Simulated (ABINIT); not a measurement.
# Quasiparticle gap of In2S3 (R-3c) in ABINIT, part 2 of 3

Aim: the G0W0 gap of In2S3 (R-3c) on PBEsol, step by step.

ABINIT 10.8.3; PBEsol and many-body steps on it, plane waves. Known limits of the many-body steps: not at the basis limit; mesh may overstate the screening; no spin-orbit coupling; coarse k mesh.

So far. Step 2 (Ground state): The gap is indirect, with the least direct gap 0.22 eV higher.

**3. Bands along the symmetry lines**

Level of this step: DFT, PBEsol, plane waves, norm-conserving pseudopotentials (ABINIT).

The cheap functional maps the bands first; the places of the edges decide which points the dearer methods must see.

The input, run.abi:

```
acell 3*1.0 Angstrom
rprim 
  3.280500000020 1.893997558088 5.856666666700
  -3.280500000020 1.893997558088 5.856666666700
  0.000000000000 -3.787995116177 5.856666666700
ntypat 2
znucl 49 16
natom 10
typat 1 1 1 1 2 2 2 2 2 2
xred 
  0.355000000000 0.355000000000 0.355000000000
  0.145000000000 0.145000000000 0.145000000000
  0.645000000000 0.645000000000 0.645000000000
  0.855000000000 0.855000000000 0.855000000000
  0.560000000000 0.940000000000 0.250000000000
  0.250000000000 0.560000000000 0.940000000000
  0.940000000000 0.250000000000 0.560000000000
  0.440000000000 0.060000000000 0.750000000000
  0.750000000000 0.440000000000 0.060000000000
  0.060000000000 0.750000000000 0.440000000000
pp_dirpath "pseudos"
pseudos "In.upf, S.upf"
ecut 33
iscf -2
irdden 1
kptopt 0
nkpt 24
kpt 
  0.00000000 0.00000000 0.00000000
  0.16666667 0.16666667 0.16666667
  0.33333333 0.33333333 0.33333333
  0.50000000 0.50000000 0.50000000
  0.58787062 0.41212938 0.50000000
  0.67574124 0.32425876 0.50000000
  0.76361186 0.23638814 0.50000000
  0.50000000 -0.23638814 0.23638814
  0.50000000 -0.15759209 0.15759209
  0.50000000 -0.07879605 0.07879605
  0.50000000 0.00000000 0.00000000
  0.33333333 0.00000000 0.00000000
  0.16666667 0.00000000 0.00000000
  0.00000000 0.00000000 0.00000000
  0.12273136 -0.12273136 0.00000000
  0.24546271 -0.24546271 0.00000000
  0.36819407 -0.36819407 0.00000000
  0.63180593 0.00000000 0.36819407
  0.58787062 0.00000000 0.41212938
  0.54393531 0.00000000 0.45606469
  0.50000000 0.00000000 0.50000000
  0.33333333 0.00000000 0.33333333
  0.16666667 0.00000000 0.16666667
  0.00000000 0.00000000 0.00000000
istwfk *1
nband 67
nbdbuf 2
tolwfr 1e-08
nstep 40
prtwf 0
prtvol 0
indata_prefix "in"
outdata_prefix "out"
tmpdata_prefix "tmp"
```

Command:

```console
$ OMP_NUM_THREADS=1 mpirun -n 8 abinit run.abi > log
```

Numbers of over 12 decimals in the logs are rounded to 6 here.

What it wrote:

```text
.Version 10.8.3 of ABINIT. v10.8.2 released Aug 2026.

 Symmetries : space group R-3 c (#167); Bravais hR (rhombohedral)
[... echo of the input left out ...]
== DATASET  1 ==================================================================
-   mpi_nproc: 8, omp_nthreads: 1 (-1 if OMP is not activated)

--- !DatasetInfo
iteration_state: {dtset: 1, }
dimensions: {natom: 10, nkpt: 24, mband: 67, nsppol: 1, nspinor: 1, nspden: 1, mpw: 13378, }
cutoff_energies: {ecut:  33.0, pawecutdg:  -1.0, }
electrons: {nelect:   1.20000000E+02, charge:   0.00000000E+00, occopt:   1.00000000E+00, tsmear:   1.00000000E-02, }

 Real(R)+Recip(G) space primitive vectors, cartesian coordinates (Bohr,Bohr^-1):
 R(1)=  6.1992466  3.5791367 11.0674960  G(1)=  0.0806550  0.0465662  0.0301182
 R(2)= -6.1992466  3.5791367 11.0674960  G(2)= -0.0806550  0.0465662  0.0301182
 R(3)=  0.0000000 -7.1582733 11.0674960  G(3)=  0.0000000 -0.0931323  0.0301182
 Unit cell volume ucvol=  1.4733903E+03 bohr^3
 Angles (23,13,12)=  5.61112126E+01  5.61112126E+01  5.61112126E+01 degrees

 getcut: wavevector=  0.0000  0.0000  0.0000  ngfft=  72  72  72
         ecut(hartree)=     33.000   => boxcut(ratio)=   2.11239

--- Pseudopotential description ------------------------------------------------
- In Generated using ONCVPSP code by D. R. Hamann
- 49.00000  21.00000  180301                  znucl, zion, pspdat
12 -116133 2 -1 1940                          pspcod,pspxc,lmax,lloc,mmax
     nproj     2     2     2
  pspatm : epsatm=   33.81349078
         --- l  ekb(1:nproj) -->
             0    8.412439   -0.554044
             1    2.468690   -1.179092
             2   -3.342873   -0.954507
 pspatm: atomic psp has been read  and splines computed

- S Generated using ONCVPSP code by D. R. Hamann
- 16.00000   6.00000  180301                  znucl, zion, pspdat
12 -116133 2 -1 1146                          pspcod,pspxc,lmax,lloc,mmax
     nproj     2     2     2
  pspatm : epsatm=    8.71840686
         --- l  ekb(1:nproj) -->
[...]
pspatm: atomic psp has been read  and splines computed

--------------------------------------------------------------------------------

================================================================================
 prteigrs : about to open file out_EIG
 Non-SCF case, kpt    1 (  0.00000  0.00000  0.00000), residuals and eigenvalues=
  4.96E-09  6.13E-09  4.38E-09  3.40E-09  7.69E-09  1.63E-09  5.61E-09  7.04E-09
  2.00E-09  5.17E-09  1.60E-09  5.02E-09  1.97E-09  6.83E-09  1.70E-09  7.40E-09
  5.35E-09  5.22E-09  2.13E-09  2.59E-09  7.22E-09  7.37E-09  5.40E-09  7.41E-09
[...]
-4.0324E+00 -4.0323E+00 -4.0323E+00 -4.0323E+00 -2.5082E+00 -2.5082E+00
 -2.5082E+00 -2.5082E+00 -2.5078E+00 -2.5078E+00 -2.5078E+00 -2.5078E+00
 -2.5077E+00 -2.5077E+00 -2.5077E+00 -2.5077E+00 -3.4647E-01 -3.4647E-01
[...]
3.6926E-01
[...]
1.5636E-01  1.6239E-01  1.6239E-01  1.6292E-01  1.6660E-01  1.6660E-01
  1.9223E-01  2.5720E-01  2.8985E-01  3.5348E-01  3.5348E-01  3.6740E-01
  3.6926E-01

--- !ResultsGS
iteration_state: {dtset: 1, }
comment   : Summary of ground state results
lattice_vectors:
- [  6.1992466,   3.5791367,  11.0674960, ]
- [ -6.1992466,   3.5791367,  11.0674960, ]
- [  0.0000000,  -7.1582733,  11.0674960, ]
lattice_lengths: [  13.18068,   13.18068,   13.18068, ]
lattice_angles: [ 56.111,  56.111,  56.111, ] # degrees, (23, 13, 12)
lattice_volume:   1.4733903E+03
convergence: {deltae:  0.000E+00, res2:  0.000E+00, residm:  9.983E-09, diffor:  0.000E+00, }
etotal    :  -8.63433535E+02
entropy   :   0.00000000E+00
fermie    :   1.74541601E-01
cartesian_stress_tensor: null
pressure_GPa: null
xred      :
- [  3.5500E-01,   3.5500E-01,   3.5500E-01, In]
- [  1.4500E-01,   1.4500E-01,   1.4500E-01, In]
- [  6.4500E-01,   6.4500E-01,   6.4500E-01, In]
- [  8.5500E-01,   8.5500E-01,   8.5500E-01, In]
- [  5.6000E-01,   9.4000E-01,   2.5000E-01,  S]
- [  2.5000E-01,   5.6000E-01,   9.4000E-01,  S]
- [  9.4000E-01,   2.5000E-01,   5.6000E-01,  S]
- [  4.4000E-01,   6.0000E-02,   7.5000E-01,  S]
- [  7.5000E-01,   4.4000E-01,   6.0000E-02,  S]
- [  6.0000E-02,   7.5000E-01,   4.4000E-01,  S]
cartesian_forces: null
force_length_stats: {min: null, max: null, mean: null, }

 Integrated electronic density in atomic spheres:
 ------------------------------------------------
 Atom  Sphere_radius  Integrated_density
[...]
================================================================================

 ----iterations are completed or convergence reached----

 Mean square residual over all n,k,spin=   49.603E-10; max=  99.825E-10
 reduced coordinates (array xred) for   10 atoms
[...]
cartesian coordinates (angstrom) at end:
    1      0.000000    -3.6e-13     6.237350
    2     -0.000000    -1.5e-13     2.547650
    3      0.000000    -6.5e-13    11.332650
[...]
9      1.016955     2.026577     7.320833
   10     -2.263545    -0.132580     7.320833
 length scales=  1.889726125908  1.889726125908  1.889726125908 bohr
              =  1.000000000000  1.000000000000  1.000000000000 angstroms
 prteigrs : about to open file out_EIG
 Eigenvalues (hartree) for nkpt=  24  k points:
 kpt#   1, nband= 67, wtk=  1.00000, kpt=  0.0000  0.0000  0.0000 (reduced coord)
[...]
kpt#   2, nband= 67, wtk=  1.00000, kpt=  0.1667  0.1667  0.1667 (reduced coord)
[...]
kpt#   3, nband= 67, wtk=  1.00000, kpt=  0.3333  0.3333  0.3333 (reduced coord)
[...]
kpt#  23, nband= 67, wtk=  1.00000, kpt=  0.1667  0.0000  0.1667 (reduced coord)
[...]
0.34793    0.35555    0.36518
 kpt#  24, nband= 67, wtk=  1.00000, kpt=  0.0000  0.0000  0.0000 (reduced coord)
[...]
0.06267    0.06267    0.06772    0.13388    0.13388    0.15636    0.15636    0.16239
   0.16239    0.16292    0.16660    0.16660    0.19223    0.25720    0.28985    0.35348
   0.35348    0.36740    0.36926

== END DATASET(S) ==============================================================
================================================================================

 -outvars: echo values of variables after computation  --------
            nband          67
             nkpt          24
          spgroup         167
 [... the other variables as echoed above ...]

 Calculation completed.
```

Numbers from this step:

```yaml
gap: 0.4675 eV
k_of_the_valence_top: 0.1227, -0.1227, 0
k_of_the_conduction_bottom: 0, 0, 0
least_direct_gap: 0.6974 eV
```

The gap is 0.467 eV, −0.014 eV from the run before at this level.

The electronic bands at the labelled points (eV, zero at the top of the highest filled band):

| point | band 57 | band 58 | band 59 | band 60 | band 61 | band 62 | band 63 | band 64 |
| --- | --- | --- | --- | --- | --- | --- | --- | --- |
| Γ | -0.34 | -0.33 | -0.23 | -0.23 | 0.47 | 2.24 | 3.12 | 4.86 |
| T | -0.33 | -0.33 | -0.33 | -0.33 | 2.03 | 2.03 | 3.50 | 3.50 |
| H2 | -0.60 | -0.60 | -0.36 | -0.36 | 2.42 | 2.42 | 3.08 | 3.08 |
| jump to H0 | -0.60 | -0.60 | -0.36 | -0.36 | 2.42 | 2.42 | 3.08 | 3.08 |
| L | -0.96 | -0.96 | -0.15 | -0.15 | 2.25 | 2.25 | 3.14 | 3.14 |
| Γ | -0.34 | -0.33 | -0.23 | -0.23 | 0.47 | 2.24 | 3.12 | 4.86 |
| S0 | -0.62 | -0.51 | -0.48 | -0.20 | 2.28 | 2.51 | 2.74 | 3.11 |
| jump to S2 | -0.62 | -0.51 | -0.48 | -0.20 | 2.28 | 2.51 | 2.74 | 3.11 |
| F | -0.92 | -0.64 | -0.21 | -0.17 | 2.58 | 2.88 | 2.90 | 3.42 |
| Γ | -0.34 | -0.33 | -0.23 | -0.23 | 0.47 | 2.24 | 3.12 | 4.86 |

**4. Empty states on the mesh, 2×2×2 mesh, 280 bands**

The sums over transitions need many empty states on a uniform mesh; this step solves for them.

The input, run.abi:

```
acell 3*1.0 Angstrom
rprim 
  3.280500000020 1.893997558088 5.856666666700
  -3.280500000020 1.893997558088 5.856666666700
  0.000000000000 -3.787995116177 5.856666666700
ntypat 2
znucl 49 16
natom 10
typat 1 1 1 1 2 2 2 2 2 2
xred 
  0.355000000000 0.355000000000 0.355000000000
  0.145000000000 0.145000000000 0.145000000000
  0.645000000000 0.645000000000 0.645000000000
  0.855000000000 0.855000000000 0.855000000000
  0.560000000000 0.940000000000 0.250000000000
  0.250000000000 0.560000000000 0.940000000000
  0.940000000000 0.250000000000 0.560000000000
  0.440000000000 0.060000000000 0.750000000000
  0.750000000000 0.440000000000 0.060000000000
  0.060000000000 0.750000000000 0.440000000000
pp_dirpath "pseudos"
pseudos "In.upf, S.upf"
ecut 33
ngkpt 2 2 2
nshiftk 1
shiftk 0 0 0
kptopt 1
chksymbreak 0
iscf -2
irdden 1
istwfk *1
nband 280
nbdbuf 24
tolwfr 1e-09
nstep 60
prtvol 0
indata_prefix "in"
outdata_prefix "out"
tmpdata_prefix "tmp"
```

Command:

```console
$ OMP_NUM_THREADS=2 mpirun -n 4 abinit run.abi > log
```

What it wrote:

```text
.Version 10.8.3 of ABINIT. v10.8.2 released Aug 2026.

 Symmetries : space group R-3 c (#167); Bravais hR (rhombohedral)
[... echo of the input left out ...]
== DATASET  1 ==================================================================
-   mpi_nproc: 4, omp_nthreads: 2 (-1 if OMP is not activated)

--- !DatasetInfo
iteration_state: {dtset: 1, }
dimensions: {natom: 10, nkpt: 4, mband: 280, nsppol: 1, nspinor: 1, nspden: 1, mpw: 13350, }
cutoff_energies: {ecut:  33.0, pawecutdg:  -1.0, }
electrons: {nelect:   1.20000000E+02, charge:   0.00000000E+00, occopt:   1.00000000E+00, tsmear:   1.00000000E-02, }

 Real(R)+Recip(G) space primitive vectors, cartesian coordinates (Bohr,Bohr^-1):
 R(1)=  6.1992466  3.5791367 11.0674960  G(1)=  0.0806550  0.0465662  0.0301182
 R(2)= -6.1992466  3.5791367 11.0674960  G(2)= -0.0806550  0.0465662  0.0301182
 R(3)=  0.0000000 -7.1582733 11.0674960  G(3)=  0.0000000 -0.0931323  0.0301182
 Unit cell volume ucvol=  1.4733903E+03 bohr^3
 Angles (23,13,12)=  5.61112126E+01  5.61112126E+01  5.61112126E+01 degrees

 getcut: wavevector=  0.0000  0.0000  0.0000  ngfft=  72  72  72
         ecut(hartree)=     33.000   => boxcut(ratio)=   2.11239

--- Pseudopotential description ------------------------------------------------
- In Generated using ONCVPSP code by D. R. Hamann
- 49.00000  21.00000  180301                  znucl, zion, pspdat
12 -116133 2 -1 1940                          pspcod,pspxc,lmax,lloc,mmax
     nproj     2     2     2
  pspatm : epsatm=   33.81349078
         --- l  ekb(1:nproj) -->
             0    8.412439   -0.554044
             1    2.468690   -1.179092
             2   -3.342873   -0.954507
 pspatm: atomic psp has been read  and splines computed

- S Generated using ONCVPSP code by D. R. Hamann
- 16.00000   6.00000  180301                  znucl, zion, pspdat
12 -116133 2 -1 1146                          pspcod,pspxc,lmax,lloc,mmax
     nproj     2     2     2
  pspatm : epsatm=    8.71840686
         --- l  ekb(1:nproj) -->
[...]
pspatm: atomic psp has been read  and splines computed

--------------------------------------------------------------------------------

================================================================================
 prteigrs : about to open file out_EIG
 Non-SCF case, kpt    1 (  0.00000  0.00000  0.00000), residuals and eigenvalues=
  3.62E-10  3.46E-10  2.64E-10  3.13E-10  7.08E-10  1.32E-10  7.56E-10  8.58E-10
  1.44E-10  8.09E-10  1.78E-10  5.90E-10  1.57E-10  8.99E-10  1.85E-10  8.11E-10
  2.93E-10  4.35E-10  1.76E-10  3.42E-10  1.86E-10  2.77E-10  2.48E-10  1.38E-10
[...]
-4.0324E+00 -4.0323E+00 -4.0323E+00 -4.0323E+00 -2.5082E+00 -2.5082E+00
 -2.5082E+00 -2.5082E+00 -2.5078E+00 -2.5078E+00 -2.5078E+00 -2.5078E+00
 -2.5077E+00 -2.5077E+00 -2.5077E+00 -2.5077E+00 -3.4647E-01 -3.4647E-01
[...]
1.9486E+00  1.9491E+00  1.9643E+00  1.9643E+00  1.9723E+00  1.9723E+00
  1.9833E+00  2.0196E+00  2.0221E+00  2.0380E+00  2.0414E+00  2.0416E+00
  2.0555E+00  2.0567E+00  2.0817E+00  2.0834E+00
 prteigrs : prtvol=0 or 1, do not print more k-points.

--- !ResultsGS
iteration_state: {dtset: 1, }
comment   : Summary of ground state results
lattice_vectors:
- [  6.1992466,   3.5791367,  11.0674960, ]
- [ -6.1992466,   3.5791367,  11.0674960, ]
- [  0.0000000,  -7.1582733,  11.0674960, ]
lattice_lengths: [  13.18068,   13.18068,   13.18068, ]
lattice_angles: [ 56.111,  56.111,  56.111, ] # degrees, (23, 13, 12)
lattice_volume:   1.4733903E+03
convergence: {deltae:  0.000E+00, res2:  0.000E+00, residm:  9.947E-10, diffor:  0.000E+00, }
etotal    :  -8.63433535E+02
entropy   :   0.00000000E+00
fermie    :   1.74541601E-01
cartesian_stress_tensor: null
pressure_GPa: null
xred      :
- [  3.5500E-01,   3.5500E-01,   3.5500E-01, In]
- [  1.4500E-01,   1.4500E-01,   1.4500E-01, In]
- [  6.4500E-01,   6.4500E-01,   6.4500E-01, In]
- [  8.5500E-01,   8.5500E-01,   8.5500E-01, In]
- [  5.6000E-01,   9.4000E-01,   2.5000E-01,  S]
- [  2.5000E-01,   5.6000E-01,   9.4000E-01,  S]
- [  9.4000E-01,   2.5000E-01,   5.6000E-01,  S]
- [  4.4000E-01,   6.0000E-02,   7.5000E-01,  S]
- [  7.5000E-01,   4.4000E-01,   6.0000E-02,  S]
- [  6.0000E-02,   7.5000E-01,   4.4000E-01,  S]
cartesian_forces: null
force_length_stats: {min: null, max: null, mean: null, }

 Integrated electronic density in atomic spheres:
 ------------------------------------------------
 Atom  Sphere_radius  Integrated_density
[...]
================================================================================

 ----iterations are completed or convergence reached----

 Mean square residual over all n,k,spin=   43.637E-11; max=  99.468E-11
 reduced coordinates (array xred) for   10 atoms
[...]
0.750000000000      0.440000000000      0.060000000000
       0.060000000000      0.750000000000      0.440000000000

 cartesian coordinates (angstrom) at end:
    1      0.000000    -3.6e-13     6.237350
    2     -0.000000    -1.5e-13     2.547650
[...]
9      1.016955     2.026577     7.320833
   10     -2.263545    -0.132580     7.320833
 length scales=  1.889726125908  1.889726125908  1.889726125908 bohr
              =  1.000000000000  1.000000000000  1.000000000000 angstroms
 prteigrs : about to open file out_EIG
 Eigenvalues (hartree) for nkpt=   4  k points:
 kpt#   1, nband=280, wtk=  0.12500, kpt=  0.0000  0.0000  0.0000 (reduced coord)
[...]
1.94862    1.94909    1.96426    1.96426    1.97227    1.97227    1.98335    2.01959
   2.02210    2.03799    2.04139    2.04156    2.05547    2.05675    2.08171    2.08342
 prteigrs : prtvol=0 or 1, do not print more k-points.

== END DATASET(S) ==============================================================
================================================================================

 -outvars: echo values of variables after computation  --------
            nband         280
             nkpt           4
          spgroup         167
 [... the other variables as echoed above ...]

 Calculation completed.
```

Numbers from this step:

```yaml
gap: 0.6218 eV
k_of_the_valence_top: 0.5, 0, 0
k_of_the_conduction_bottom: 0, 0, 0
least_direct_gap: 0.6974 eV
k_points_computed: 4
lowest_point_of_the_top_converged_band_above_the_valence_top: 47.11 eV
```

On this mesh the gap is 0.622 eV. The earlier step found 0.481 eV, so this mesh misses an edge.

**5. Screening, 2×2×2 mesh, 256 bands, screening to 119.7 eV**

The RPA dielectric matrix is built and inverted for each q.

This step: RPA screening on PBEsol, plane waves, norm-conserving pseudopotentials.

run.abi, as its differences from that of step 4:

```diff
@@ -28,10 +28,11 @@
 chksymbreak 0
-iscf -2
-irdden 1
 istwfk *1
-nband 280
-nbdbuf 24
-tolwfr 1e-09
-nstep 60
-prtvol 0
+occopt 1
+irdwfk 1
+optdriver 3
+nband 256
+ecuteps 4.4
+inclvkb 2
+awtr 1
+symchi 1
 indata_prefix "in"
```

Command:

```console
$ OMP_NUM_THREADS=1 mpirun -n 8 abinit run.abi > log
```

What it wrote:

```text
.Version 10.8.3 of ABINIT. v10.8.2 released Aug 2026.

 Symmetries : space group R-3 c (#167); Bravais hR (rhombohedral)
[... echo of the input left out ...]
== DATASET  1 ==================================================================
-   mpi_nproc: 8, omp_nthreads: 1 (-1 if OMP is not activated)

--- !DatasetInfo
iteration_state: {dtset: 1, }
dimensions: {natom: 10, nkpt: 4, mband: 256, nsppol: 1, nspinor: 1, nspden: 1, mpw: 13350, }
cutoff_energies: {ecut:  33.0, pawecutdg:  -1.0, }
electrons: {nelect:   1.20000000E+02, charge:   0.00000000E+00, occopt:   1.00000000E+00, tsmear:   1.00000000E-02, }

 SCREENING: Calculation of the susceptibility and dielectric matrices

 Based on a program developped by R.W. Godby, V. Olevano, G. Onida, and L. Reining.
 Incorporated in ABINIT by V. Olevano, G.-M. Rignanese, and M. Torrent.
.Using double precision arithmetic ; gwpc =  8

[... cell and pseudopotentials left out ...]
--------------------------------------------------------------------------------

 ==== K-mesh for the wavefunctions ====
 Number of points in the irreducible wedge :     4
[... list of points left out ...]
 Together with 12 symmetry operations and time-reversal symmetry
 yields     8 points in the full Brillouin Zone.

 ==== Q-mesh for the screening function ====
 Number of points in the irreducible wedge :     4
[... list of points left out ...]
 Together with 12 symmetry operations and time-reversal symmetry
 yields     8 points in the full Brillouin Zone.

 setmesh: FFT mesh size selected  =    48x   48x   48
          total number of points  =       110592

 vcoul_init : cutoff-mode = AUXILIARY_FUNCTION
 q-points for optical limit:   1
     1)      0.000010    0.000020    0.000030

- screening: taking advantage of time-reversal symmetry
- Maximum band index for partially occupied states nbvw = 60
- Remaining bands to be divided among processors   nbcw = 196
- Number of bands treated by each node ~24

 Number of electrons calculated from density =  120.0000; Expected =  120.0000
 average of density, n =  0.081445
 r_s =    1.4311
 omega_plasma =   27.5288 [eV]

 calculating chi0 at frequencies [eV] :
  1    0.000000E+00    0.000000E+00
  2    0.000000E+00    2.752880E+01

--------------------------------------------------------------------------------
  q-point number  1        q = ( 0.000000, 0.000000, 0.000000) [r.l.u.]
--------------------------------------------------------------------------------
[... chi0 elements left out ...]
 For q-point:  0.000010 0.000020 0.000030
  dielectric constant =  41.3890
  dielectric constant without local fields =  43.5908

  Average fulfillment of the sum rule on Im[epsilon] for q-point    1 :     48.11  [%]
[... wings left out ...]
  q-point number  2        q = ( 0.500000, 0.000000, 0.000000) [r.l.u.]
--------------------------------------------------------------------------------
[... chi0 elements left out ...]
  Average fulfillment of the sum rule on Im[epsilon] for q-point    2 :     51.84  [%]

 [... 2 further q-points ...]
```

Numbers from this step:

```
ε∞ with local fields, on this mesh, along the program's q direction : 41.39
the same without local fields                                       : 43.59
plasma frequency                                                    : 27.53 eV
plane waves in the screening matrix                                 : 665
```

Local fields lower ε∞ by 5 %. On a Γ-centred mesh this coarse the value itself is usually too large, while a short band sum pulls it down.

(Continued in part 3 of 3.)

[Paths, hosts, dates, memory and timing lines, banners, echoed tables and standing remarks are left out of the program output.]

[Logs are printed without paths, hosts, clocks, repeated set-up lines and the standing remarks that a program may print on its own settings, such as how far it seeks lower states.]

[Runs of the session that timed out or met a known fault of the program may be left out.]

[Hosts, paths, dates, database ids (printed as entryN), source tags and the programs' standing remarks are cut or masked in the printed files.]

[G0W0 gaps are taken among the corrected bands and points alone; a level outside them can change the order at an edge.]

[Where the unnamed code stands beside ABINIT at settings called matched, ABINIT's density can come from a denser mesh and the files from another edition; pairs whose starting gaps differed by over 0.03 eV were left out, so agreement reads better than it is.]
